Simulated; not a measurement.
# Magnetocrystalline anisotropy of GdSi2Rh2

Aim: the direction that the moments of GdSi2Rh2 prefer, and how far the answer is converged.

Main program and level: unnamed code; LDA with U = 6 eV on Gd f; plane-wave spin-polarised DFT, collinear, default PAW files, self-consistent single point.

## (1) The starting structure

It takes space group I4/mmm (No. 139, tetragonal). The conventional cell has a = 4.054 Å, b = 4.054 Å, c = 10.013 Å, α = 90.00°, β = 90.00°, γ = 90.00°. Nearest to Gd lie 10 Si at 3.12 to 3.77 Å and 8 Rh at 3.22 Å. Nearest to Si lie 4 Rh at 2.39 Å and 1 Si at 2.47 Å and 5 Gd at 3.12 to 3.77 Å. Nearest to Rh lie 4 Si at 2.39 Å and 4 Rh at 2.87 Å and 4 Gd at 3.22 Å. Farther neighbours are not listed.

## (2) The magnetic state

The anisotropy is taken about the antiferromagnetic state from the start «antiferro q=(1/2,1/2,1/2) +−», the lowest with moments of 4 typed orders that finished; other orders were not tried. Wavevectors q are in fractions of the reciprocal vectors of the smallest cell of the crystal, not of the conventional one.

File input.yaml:

```yaml
crystal:
  lattice:
    - [-4.05424238, 4.05424238, 10.01273696]
    - [0.0, 0.0, 10.01273696]
    - [0.0, 4.05424238, 0.0]
  atoms:
    - { symbol: Gd, position: [0.0, 0.0, 0.0], spin: 7.0 }
    - { symbol: Gd, position: [0.5, 0.0, 0.0], spin: -7.0 }
    - { symbol: Si, position: [0.0, 0.62313372, 0.0] }
    - { symbol: Si, position: [0.5, 0.62313372, 0.0] }
    - { symbol: Si, position: [0.0, 0.37686628, 0.0] }
    - { symbol: Si, position: [0.5, 0.37686628, 0.0] }
    - { symbol: Rh, position: [0.0, 0.25, 0.5] }
    - { symbol: Rh, position: [0.5, 0.25, 0.5] }
    - { symbol: Rh, position: [0.5, 0.75, 0.5] }
    - { symbol: Rh, position: [0.0, 0.75, 0.5] }
magnetization:
  spin_polarized: true
kpoints:
  mp_grid: { grid: [7, 14, 14] }
hamiltonian:
  xc: lda
  hubbard: { sites: [{ species: Gd, l: f, u_eff: 6.0 }] }
scf:
  occupations: { method: fermi_dirac, width: 0.05 }
checkpoint:
  write: ground.run
  compress: false
  write_wavefunctions: false
  write_every: 100000
```

Launch:

```
$ dft run input.yaml --threads 4 --pin off --max-ram 8192MiB --backend cpu --events-out ev --progress --plain --runs-dir out
```

Numbers of over 12 decimals in the logs are rounded to 6 here.

The program printed:

```text
basis.fft_grid_basis auto: the FFT boxes are laid along the combinations [[1, -1, -1], [0, 1, 0], [0, 0, 1]] of the cell's own vectors, 4.054, 10.013 and 4.054 Å long. The dense box has 30×72×30 points. Along the cell's own vectors, as sized, it would have 80×72×30, 2.67 times as many. basis.fft_grid_basis: typed keeps the cell's own vectors: state it where this run's energies or levels are differenced outside the engine with another run's, or held beside a run that keeps those vectors.
Gd: projections on atomic orbitals take those of the free atom [Kr 4d10] 4f7 5s2 5p6 5d1 6s2, of charge +0.00 (hamiltonian.pseudopotentials.projection_atoms); the dataset's partial waves leave at most 2.5e-4 of an orbital's norm unspanned inside its sphere
Si: projections on atomic orbitals take those of the free atom [Ne] 3s2 3p2, of charge +0.00 (hamiltonian.pseudopotentials.projection_atoms); the dataset's partial waves leave at most 6.1e-8 of an orbital's norm unspanned inside its sphere
Rh: projections on atomic orbitals take those of the free atom [Ar 3d10] 4s2 4p6 4d8 5s1, of charge +0.00 (hamiltonian.pseudopotentials.projection_atoms); the dataset's partial waves leave at most 8.9e-6 of an orbital's norm unspanned inside its sphere
Engine: dft, aarch64-unknown-linux-gnu
Pseudopotentials: kind: paw
Pseudopotential: Gd, paw, valence charge 18, recommended cutoff 420 eV (normal), Gd.paw
Pseudopotential: Si, paw, valence charge 4, recommended cutoff 420 eV (normal), Si.paw
Pseudopotential: Rh, paw, valence charge 17, recommended cutoff 420 eV (normal), Rh.paw
Functional definition: SPW92
  exchange = slater_x
  correlation = pw_c
Crystal: 10 atoms, lattice volume = 164.578 Å³
Basis set: ecut = 420 eV, 3249 PW (Γ), FFT grids on a1−a2−a3, a2, a3
Bands: 81, of which v1, the nominal top of the filled ones, is band 60 counted from 1 (59 counted from 0)
Symmetry: 16 space group operations
Space group: P4/mmm (ITA 123), of the structure as read, at distance tolerance 5.5e-5 Å
Magnetic group: BNS 123.350 (UNI 1010), of the structure as read, at distance tolerance 5.5e-5 Å
k-points: 144 of 1372
Non-local potential: Gd, projectors of the file, l = 0: 3, l = 1: 2, l = 2: 2, l = 3: 3
Non-local potential: Si, projectors of the file, l = 0: 2, l = 1: 2, l = 2: 2
Non-local potential: Rh, projectors of the file, l = 0: 3, l = 1: 2, l = 2: 2, l = 3: 1
PAW form: soft (Blöchl's): semilocal exchange-correlation on the pseudo side does not see the compensation charge
PAW frozen core: Gd, regenerated for the run's functional, and the local potential with it (the file was generated under x = pbe(κ = 0.804, μ = 0.219515), c = pbe(β = 0.066725))
PAW frozen core: Si, regenerated for the run's functional, and the local potential with it (the file was generated under x = pbe(κ = 0.804, μ = 0.219515), c = pbe(β = 0.066725))
PAW frozen core: Rh, regenerated for the run's functional, and the local potential with it (the file was generated under x = pbe(κ = 0.804, μ = 0.219515), c = pbe(β = 0.066725))
PAW one-centre angular grid: Gd, 590 points (default); XC on 64 Gauss nodes
PAW one-centre angular grid: Si, 110 points (default); XC on 64 Gauss nodes
PAW one-centre angular grid: Rh, 590 points (default); XC on 64 Gauss nodes
Initial density: superposition of atomic densities (chi_scale 0.1, normalization cell, long waves kept (reshape's long-wave potential 0.00 eV rms))
Starting moments: Σ|m| = 14 μB on 2 of 10 sites
Starting magnetic order: antiferromagnet; a translation exchanges its spin sublattices: spin-degenerate at every k-point
Initial wavefunctions: pseudopotential atomic-orbital guess
Functional: x = slater, c = lda
SCF iter   1: F=—  HF=-45826.269325 eV  |F-HF|=—  |Δ(HF+E_count)|=         —  Δρ=9.47e-2 (↑9.47e-2 ↓9.47e-2)  dr2=9.64e1  dr2_m=3.63e-1  M=0.000 μB ∫|m|=14.595 μB  β_m=0.30  ethr=3.10e-3  ⟨swp⟩=6.0  Hψ=44917  notcnv=0  defer=112
Mixer restart at iter 1: flushing history
preconditioner: auto → Kerker (q_TF=auto, 2.588 Å⁻¹)  [metal: Δε(μ)=0.001 eV  Ē_g=9.516 eV  σ=0.050 eV  W_gap=0.00  n_scr=56 (ndim 8)  ℏωp=26.5 eV  f_vac=0.000  D(μ)=6.31/eV (n_scr^D=56)]
spin=Collinear: Kerker preconditioning applied to the charge; magnetization (m = ρ↑ − ρ↓) channel mixes plain (no charge-response kernel on spin).
SCF iter   2: F=—  HF=-45813.648812 eV  |F-HF|=—  |Δ(HF+E_count)|=    1.26e1  Δρ=3.34e-2 (↑3.34e-2 ↓3.34e-2)  dr2=8.06e0  dr2_m=3.27e-1  M=0.000 μB ∫|m|=14.578 μB  β_m=0.36  ethr=3.10e-3  ⟨swp⟩=3.9  Hψ=27051  notcnv=0  defer=493
SCF iter   3: F=—  HF=-45813.113293 eV  |F-HF|=—  |Δ(HF+E_count)|=   5.36e-1  Δρ=1.62e-2 (↑1.62e-2 ↓1.62e-2)  dr2=4.38e-1  dr2_m=2.01e-1  M=0.000 μB ∫|m|=14.669 μB  β_m=0.68  ethr=3.10e-3  ⟨swp⟩=2.9  Hψ=20165  notcnv=0  defer=478
SCF iter   4: F=—  HF=-45814.129582 eV  |F-HF|=—  |Δ(HF+E_count)|=    1.02e0  Δρ=4.88e-3 (↑4.88e-3 ↓4.88e-3)  dr2=1.65e-1  dr2_m=8.87e-4  M=0.000 μB ∫|m|=14.750 μB  β_m=0.62  ethr=3.65e-4  ⟨swp⟩=3.1  Hψ=24261  notcnv=0  defer=478
SCF iter   5: F=—  HF=-45814.108878 eV  |F-HF|=—  |Δ(HF+E_count)|=   2.07e-2  Δρ=1.71e-3 (↑1.71e-3 ↓1.71e-3)  dr2=2.73e-2  dr2_m=2.71e-5  M=0.000 μB ∫|m|=14.777 μB  β_m=0.81  ethr=1.38e-4  ⟨swp⟩=3.2  Hψ=22174  notcnv=0  defer=1644
SCF iter   6: F=—  HF=-45814.100422 eV  |F-HF|=—  |Δ(HF+E_count)|=   8.46e-3  Δρ=5.24e-4 (↑5.24e-4 ↓5.24e-4)  dr2=3.60e-3  dr2_m=1.19e-5  M=0.000 μB ∫|m|=14.784 μB  β_m=0.82  ethr=2.27e-5  ⟨swp⟩=2.0  Hψ=17764  notcnv=0  defer=1644
SCF iter   7: F=—  HF=-45814.099456 eV  |F-HF|=—  |Δ(HF+E_count)|=   9.66e-4  Δρ=1.66e-4 (↑1.66e-4 ↓1.66e-4)  dr2=2.74e-4  dr2_m=1.32e-6  M=0.000 μB ∫|m|=14.789 μB  β_m=0.91  ethr=3.00e-6  ⟨swp⟩=2.0  Hψ=19308  notcnv=0  defer=1644
SCF iter   8: F=—  HF=-45814.099409 eV  |F-HF|=—  |Δ(HF+E_count)|=   4.72e-5  Δρ=5.23e-5 (↑5.23e-5 ↓5.23e-5)  dr2=1.27e-5  dr2_m=1.30e-7  M=0.000 μB ∫|m|=14.792 μB  β_m=0.96  ethr=2.28e-7  ⟨swp⟩=2.2  Hψ=20377  notcnv=0  defer=1563
SCF iter   9: F=—  HF=-45814.099406 eV  |F-HF|=—  |Δ(HF+E_count)|=   2.82e-6  Δρ=1.44e-5 (↑1.44e-5 ↓1.44e-5)  dr2=1.53e-6  dr2_m=2.33e-9  M=0.000 μB ∫|m|=14.792 μB  β_m=0.98  ethr=1.06e-8  ⟨swp⟩=2.0  Hψ=17593  notcnv=0  defer=1563
SCF iter  10: F=—  HF=-45814.099406 eV  |F-HF|=—  |Δ(HF+E_count)|=   6.91e-8  Δρ=3.99e-6 (↑3.99e-6 ↓3.99e-6)  dr2=9.60e-8  dr2_m=6.32e-9  M=0.000 μB ∫|m|=14.792 μB  β_m=0.99  ethr=1.27e-9  ⟨swp⟩=2.0  Hψ=18299  notcnv=0  defer=1563
SCF iter  11: F=-45814.099406 eV  HF=-45814.099406 eV  |F-HF|=3.26e-9  |Δ(HF+E_count)|=   1.73e-8  Δρ=7.99e-7 (↑7.99e-7 ↓7.99e-7)  dr2=6.09e-9  dr2_m=1.04e-11  M=0.000 μB ∫|m|=14.792 μB  ethr=8.00e-11  ⟨swp⟩=2.1  Hψ=32584  notcnv=0
SCF 1 converged in 11 iterations: F = -45814.099406 eV  dr2 = 6.09e-9
[...]
SCF converged after 11 iterations
Magnetization: 0.0000 μB (60.0000 up, 60.0000 down)
Absolute magnetization: 14.7933 μB (∫|ρ↑−ρ↓|, with the PAW one-centre terms)
Spin contamination: 7.1930 ħ² per cell (⟨S²⟩ above its minimum at these occupations)
Per-site moments (μB) at R_I (Å): [(7.109901, 1.287271), (-7.109901, 1.287271), (-0.000891919, 0.986800), (0.000891919, 0.986800), (-0.000891919, 0.986800), (0.000891919, 0.986800), (-3.031831614919416e-16, 0.986800), (4.491544668746433e-16, 0.986800), (5.970197379274057e-16, 0.986800), (-7.064189135047453e-16, 0.986800)]
Free energy (F): -45814.099406 eV
Harris-Foulkes:  -45814.099406 eV  (|F-HF|=3.26e-9)
Internal energy: -45814.065317 eV  (E = F + TS)
E sigma→0 (E₀):  -45814.082361 eV
Entropy (-TS):   -0.034089 eV (-3.409 meV/atom)
Fermi energy:    15.852853 eV
--- Per-component energies (eV) ---
  E_band       = -615.569409
  E_kinetic    = 3288.176337
  E_local      = -13013.217001  (includes V_loc(G=0)·N_el)
  E_nonlocal   = 2127.329499
  E_hartree    = 5084.958522
  E_xc         = -1577.529333
  E_vxc        = -1823.305588  (∫ρ·V_xc dr)
  E_hubbard    = 0.179230  (on-site DFT+U / exact-exchange correction)
  E_vhub       = -41.769959  (the Hubbard potential's part of the band-sum identity)
  E_paw        = -28288.823819  (= ΣΔE_a)
  E_vpaw       = -1322.700257  (= ΣTr[D̂ρ^β])
  E_aug_tail   = 0.003151  (compensation charges beyond the density's cutoff)
  E_ewald      = -13440.527221
  E_core_change = 5.385318  (= ΣΔE_core)
  E_smearing   = -0.034089  (= −TS)
  E_closure    = 0.000000  (closes the sum)
  Σ components = -45814.099406   (vs F -45814.099406, Δ=0.00e0)
Occupation matrices written to <dir>
```

It took 57 s on 4 threads of Arm Neoverse V2, shared host; peak memory 3 GiB.

In the SCF lines HF is the Harris–Foulkes energy and dr2 the Hartree energy of the density residual, in eV; the loop may stop once dr2 is under the threshold and the program's other checks hold. Hψ counts applications of the Hamiltonian.

Site moment by atom:

```csv
atom,site moment (μB)
Gd1,7.11
Gd2,-7.11
Si3,0.00
Si4,0.00
Si5,0.00
Si6,0.00
Rh7,0.00
Rh8,0.00
Rh9,0.00
Rh10,0.00
```

## (3) Anisotropy on a 8×16×16 mesh

Without spin–orbit coupling the computed energy does not depend on the moments' direction. This run adds it in second variation and turns the moments along several directions.

input.yaml, as its differences from that of step 2:

```diff
@@ -6,4 +6,4 @@
   atoms:
-    - { symbol: Gd, position: [0.0, 0.0, 0.0], spin: 7.0 }
-    - { symbol: Gd, position: [0.5, 0.0, 0.0], spin: -7.0 }
+    - { symbol: Gd, position: [0.0, 0.0, 0.0], spin: 7.1 }
+    - { symbol: Gd, position: [0.5, 0.0, 0.0], spin: -7.1 }
     - { symbol: Si, position: [0.0, 0.62313372, 0.0] }
@@ -25,6 +25,9 @@
   occupations: { method: fermi_dirac, width: 0.05 }
+  lower_state_search: "off"
+output:
+  eigenstates:
+    nscf_kmesh: { grid: [8, 16, 16] }
+    top_band: c180
+    magnetocrystalline_anisotropy: {}
 checkpoint:
-  write: ground.run
-  compress: false
-  write_wavefunctions: false
-  write_every: 100000
+  read: ground.run
```

The program printed:

```text
Warning: checkpoint.read: spin seed differs: saved …, current …; the loaded state replaces the seed-built initial guess (but the starting_ns of a DFT+U solve that opens without the state's occupation matrices), so the run may converge into the producing seed's basin, or, where the symmetry group that follows from this deck's starting moments and starting_ns does not hold the saved magnetisation, lose that magnetisation at its first build. Where atoms have moved since the state was saved, this difference can also decide whether moments are moved with them. A self-consistent run of this deck without the state starts from its starting moments and, under a DFT+U term, its starting_ns
[...]
Crystal: 10 atoms, lattice volume = 164.578 Å³
Basis set: ecut = 420 eV, 3249 PW (Γ), FFT grids on a1−a2−a3, a2, a3
Bands: 81, of which v1, the nominal top of the filled ones, is band 60 counted from 1 (59 counted from 0)
Symmetry: 16 space group operations
[...]
k-points: 144 of 1372
[...]
Stability of the state it starts from, as read at its close in the collinear treatment: not read negative (Ritz values of 1 − χ₀K, real part plus size of imaginary part, from 0.87 to 0.97, by its mixing steps under the symmetry group of the SCF that read it); its run was given moments
Starting moments: Σ|m| = 14.2 μB on 2 of 10 sites; this step starts from the density that it was given
[...]
the translation (0.5, 0, 0) carries every atom to within crystal.symmetry.tolerance of an atom of its element with the starting moment reversed, but both spin channels are solved: the run starts from a saved state that isn't shown to keep it, or this solve from the single point that its walk made first
iter 1 solved again at ethr=1.24e-7 eV; its pass at ethr=3.10e-3 eV (dr2=1.48e-4 eV) is discarded
SCF iter   1: F=—  HF=-45814.099406 eV  |F-HF|=—  |Δ(HF+E_count)|=         —  Δρ=9.50e-7 (↑9.50e-7 ↓9.48e-7)  dr2=7.16e-9  dr2_m=1.15e-11  M=0.000 μB ∫|m|=14.792 μB  β_m=0.30  ethr=1.24e-7  ⟨swp⟩=3.2  Hψ=158331  notcnv=0
eigensolver tolerance schedule: the retry pair's looser diagonalisation over-reported the residual by 20696.98 of it (diagonalisation noise at 4.71 of the residual, at the tolerance the schedule requests for it); recorded, not acted on — ethr = c·dr2/N_el stays at c = 1.0e-1
[...]
SCF iter   2: F=—  HF=-45814.099406 eV  |F-HF|=—  |Δ(HF+E_count)|=   1.34e-8  Δρ=5.99e-7 (↑5.99e-7 ↓5.99e-7)  dr2=4.26e-9  dr2_m=1.60e-11  M=0.000 μB ∫|m|=14.792 μB  β_m=0.46  ethr=5.97e-12  ⟨swp⟩=7.9  Hψ=103424  notcnv=0
SCF iter   3: F=-45814.099406 eV  HF=-45814.099406 eV  |F-HF|=1.23e-9  |Δ(HF+E_count)|=  2.47e-10  Δρ=3.55e-7 (↑3.55e-7 ↓3.55e-7)  dr2=1.94e-9  dr2_m=2.01e-12  M=0.000 μB ∫|m|=14.792 μB  ethr=3.55e-12  ⟨swp⟩=1.1  Hψ=48207  notcnv=0
SCF 1 converged in 3 iterations: F = -45814.099406 eV  dr2 = 1.94e-9
[...]
NSCF: frozen V_eff on 205 k-points
Magnetocrystalline anisotropy: 0 of 205 k-points coupled
Magnetocrystalline anisotropy: 18 of 205 k-points coupled
[...]
Magnetocrystalline anisotropy: 205 of 205 k-points coupled
WARN: output.eigenstates.magnetocrystalline_anisotropy: its error can be most of it. The directions' energies differ by 2.33e-5 eV, and taking the induced magnetisation to first order in the spin–orbit coupling leaves an estimated error of 8.23e-4 eV. Compare self-consistent runs with magnetization.spin_orbit
SCF converged after 3 iterations
Magnetization: 0.0000 μB (60.0000 up, 60.0000 down)
Absolute magnetization: 14.7933 μB (∫|ρ↑−ρ↓|, with the PAW one-centre terms)
[...]
Per-site moments (μB) at R_I (Å): [(7.109901, 1.287271), (-7.109901, 1.287271), (-0.000892023, 0.986800), (0.000892023, 0.986800), (-0.000892023, 0.986800), (0.000892023, 0.986800), (4.467714765044928e-10, 0.986800), (4.467706569988458e-10, 0.986800), (4.467705397167581e-10, 0.986800), (4.4677088491593013e-10, 0.986800)]
Free energy (F): -45814.099406 eV
[...]
Internal energy: -45814.065317 eV  (E = F + TS)
E sigma→0 (E₀):  -45814.082361 eV
Entropy (-TS):   -0.034089 eV (-3.409 meV/atom)
Fermi energy:    15.852858 eV
[...]
--- Band table (eV; the first three rows and the last of 288) ---
  k-point 0 ↑: bands = [... 56 lower, 15.2667, 15.5469, 15.5469, 15.8118, 15.8119, 15.8298, 17.2349, 17.9734, ... 17 higher]
  k-point 1 ↑: bands = [... 56 lower, 14.9424, 15.0220, 15.2421, 16.0284, 16.1154, 16.3328, 17.2132, 17.4006, ... 17 higher]
  k-point 2 ↑: bands = [... 56 lower, 14.3591, 14.9997, 15.1836, 16.2949, 16.2955, 16.4095, 16.9518, 17.8559, ... 17 higher]
  k-point 143 ↓: bands = [... 56 lower, 13.2430, 15.4390, 15.5490, 15.6678, 15.9952, 16.1319, 16.1700, 17.9369, ... 17 higher]
Occupation matrices written to <dir>
```

Elapsed: 8.6 min, on 4 threads; peak memory 3.7 GiB; 34 min of CPU time.

Numbers from this step:

```
free energy                     : -45814.0994 eV
symmetry operations             : 16
final state                     : antiferromagnetic
electrons in the Hubbard shells : 7.021, 7.021 electrons
kernel scale                    : 1.011
Goldstone residual              : 0.007098
uniaxial constants K1, K2       : 0.008642, 0.01411 meV
K1, K2 by tetrahedra            : -0.05128, 0.01680 meV
```

(Part 1 of 2 ends here.)

[Logs and program files are shortened in this print: banners, set-up blocks, solver, clock and traceback lines can be left out without a mark of their own.]

[Logs are printed without paths, hosts, clocks, repeated set-up lines and the standing remarks that a program may print on its own settings, such as how far it seeks lower states.]

[Hosts, paths, dates, database ids (printed as entryN), source tags and the programs' standing remarks are cut or masked in the printed files.]

[Where a cell is said to come from a database of computed structures, the database is the Materials Project.]
